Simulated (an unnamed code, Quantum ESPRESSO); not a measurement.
# Bands by layer and vacuum level of trilayer T-MoS2, part 7 of 7

How far below the vacuum do the levels of trilayer T-MoS2 lie, and where along the normal do they sit?

The unnamed code and Quantum ESPRESSO 7.5; DFT, PBEsol, plane-wave PAW, default files, scalar-relativistic (the session's first sound run).

So far, work function, upper face (eV): step 2 (relaxation, PBEsol) 5.17; step 3 (bands by layer, PBEsol) 5.17; step 4 (with spin–orbit coupling, PBEsol spin-orbit) 5.18; step 6 (Quantum ESPRESSO: planar potential) 5.18.

## (8) Quantum ESPRESSO: bands (continued)

Level of this step: DFT, PBEsol, plane waves, ultrasoft GBRV pseudopotentials, scalar-relativistic (Quantum ESPRESSO).

A(k,E), total over k along the path and E. Zero: Fermi level.

Ten even steps from '0' (0.0 eV⁻¹) to '9' (13.0 eV⁻¹), each cell a mean:
```
311111135541013432320000122123
011111221000000111000000001210
002553200000000000001234442000
032002221000000001123344323420
720000022210000245564200012467
555211224562125532100000000025
013542210016962000000000000221
000013322323333210000000012200
000000111229894132100000231000
000000012382116533355443200000
000011432420001335543434200000
000112003310001321231123442100
322110364110101120002221233233
233445421212121355320000013432
344553133137874102245554443333
323322432221012322311122222423
043213321100000111231111123330
843344232110000112242223344348
454532221001110011123210000144
001000001111111111112300002310
000000000011111100000133332000
000000000000000000000000000000
```
Columns: k along the path (Å⁻¹) from 0 to 3.13; rows upwards: E (eV) from -7.7 to 3.00.

Peaks of A(k,E) at the labelled points: for each region the eleven nearest the zero at most, each over 6 % of that point's highest, and the highest may be left out; weight and spread sum the levels within three half widths or 0.3 eV, so near peaks share levels. Peaks of the spectral function, the first 40 of 88 rows:

```
point  weight on  E (eV)  A (1/eV)  weight near the peak  rms spread of levels (eV)
    K      total   -5.52     15.29                     7                       0.09
    K      total   -4.72     6.748                     1                          0
    K      total   -4.36     13.15                     2                          0
    K      total   -3.86     14.95                     3                      0.034
    K      total   -3.28     13.38                     3                      0.086
    K      total    -3.1       7.4                     3                      0.086
    K      total    0.18     13.15                     2                          0
    K      total    0.54     11.99                     4                      0.125
    K      total    0.84     23.36                     6                      0.106
    K      total    2.86     12.67                     2                          0
    K        top   -5.68     7.353                 1.528                      0.058
    K        top   -4.72     0.688                 0.092                          0
    K        top   -4.36     3.018                 0.458                          0
    K        top   -3.88     6.443                 1.146                      0.025
    K        top   -3.28      1.54                  0.32                      0.084
    K        top    -3.1     0.752                  0.32                      0.084
    K        top    0.18     2.275                 0.335                          0
    K        top    0.54     4.557                 1.228                       0.12
    K        top    0.84     5.965                 1.591                      0.121
    K        top    2.86     2.208                 0.342                          0
    K     middle      -6     6.007                 1.596                      0.117
    K     middle   -5.76     5.055                 2.907                      0.205
    K     middle    -5.5     6.655                 1.992                       0.12
    K     middle   -4.72     2.619                 0.394                          0
    K     middle   -4.36       4.8                 0.739                          0
    K     middle    -3.8     1.087                 0.152                      0.002
    K     middle   -3.28     5.144                 1.324                       0.09
    K     middle    -3.1     3.927                 1.324                       0.09
    K     middle    0.18     5.446                 0.845                          0
    K     middle    0.86     8.696                 1.945                      0.039
    K     middle    2.86     5.274                 0.846                          0
    Γ      total   -3.92     39.49                     7                      0.018
    Γ      total   -2.92      6.52                     1                          0
    Γ      total   -1.84     6.545                     1                          0
    Γ      total   -1.14     8.348                     7                      0.081
    Γ      total   -0.92     35.81                     7                      0.081
    Γ      total   -0.32     20.88                     7                       0.09
    Γ      total    -0.2     18.79                     8                      0.132
    Γ      total    -0.1      16.7                     8                      0.132
    Γ      total    0.08     8.054                     5                      0.104
```

Levels are drawn here with a half width of 0.05 eV, so heights of A(k,E) don't compare between steps with other widths.

## (9) One cell, several programs

Each program ran the same cell and functional with its own potentials and basis. Levels are from each run's zero of energy.

| quantity | unnamed code | QE |
| --- | --- | --- |
| work function, upper face (eV) | 5.17 | 5.18 |
| level at K (eV) | 0.18 | 0.18 |
| level at K (eV) | 0.51 | 0.51 |
| level at K (eV) | 0.55 | 0.55 |
| level at K (eV) | 0.78 | 0.78 |
| level at Γ (eV) | -0.30 | -0.30 |
| level at Γ (eV) | -0.20 | -0.20 |
| level at Γ (eV) | -0.10 | -0.10 |
| level at Γ (eV) | 0.08 | 0.08 |
| level at M (eV) | -1.41 | -1.41 |
| level at M (eV) | 1.16 | 1.16 |
| level at M (eV) | 1.16 | 1.16 |
| level at M (eV) | 1.19 | 1.19 |

## (10) Outcome

```json
{
 "work function": "5.17 eV",
 "Mo 4d centre of the filled part above −10 eV, from the plotted curve, middle": "-3.47 eV"
}
```

**Reading.** The Fermi level of trilayer T-MoS2 lies 5.17 eV below the vacuum. At 21.2 eV the valence spectrum has its highest listed peaks within 10.8 eV at 1.1 eV (Mo 4d), 2.8 eV (S 3p) and 4.0 eV (Mo 4d). At 1486.7 eV the valence spectrum has its highest listed peaks within 13 eV at 1.0 eV (Mo 4d) and 4.0 eV (Mo 4d), and the deeper S 3s line at 13.2 eV is higher still. The shell named is the one with most of the intensity, cross sections included, not always the one with most states there. In the main run, from 1486.7 eV towards hard X-rays the S 3s share grows by 38 points, as its cross section falls more slowly with photon energy than those of the shells it gains on. With spin-orbit coupling on, the work function stays within 0.02 eV. The plane-wave programs agree on the work function, upper face to 0.01 eV. Over the 12 levels in this table, those of QE differ from the unnamed code's by 0.001 eV on average and 0.003 eV at most, matching each to the nearest level within 0.3 eV. The run has no spin polarisation and ends without a clear gap; magnetic or distorted states weren't searched for. This polytype is metastable: the H form is the stable one, and the T form distorts to T′ in a doubled cell. The in-plane lattice is the parent's, not this functional's own. Small or evenly spaced maxima in the DOS and spectra can be ripples of the k-mesh.

Wall times in the study that this comes from, which may hold more runs than are used here (MoS2, 9 atoms), on shared hosts:

| program | run | level | k-mesh | cutoff | hardware | wall time |
| --- | --- | --- | --- | --- | --- | --- |
| unnamed code | relaxation of atoms | PBEsol+D3(BJ) | 12×12×1 | 420 eV | 8 threads of Arm Neoverse V1 | 12 s |
| unnamed code | SCF, states at listed k-points, fields at the nuclei and DOS | PBEsol | 12×12×1 | 420 eV | 8 threads of Arm Neoverse V1 | 8.2 s |
| unnamed code | SCF and bands | PBEsol, spin-orbit | 12×12×1 | 420 eV | 8 threads of Arm Neoverse V1 | 2 min |

Each time is that of one step. Some steps read the files of earlier runs, which need not all be listed here.

[Logs are printed without paths, hosts, clocks, repeated set-up lines and the standing remarks that a program may print on its own settings, such as how far it seeks lower states.]

[Hosts, paths, dates, database ids (printed as entryN), source tags and the programs' standing remarks are cut or masked in the printed files.]

[Maps of the electrostatic potential energy from the unnamed code leave out the sawtooth potential of an applied field or a dipole correction, so their vacuum need not be flat; work functions include it.]
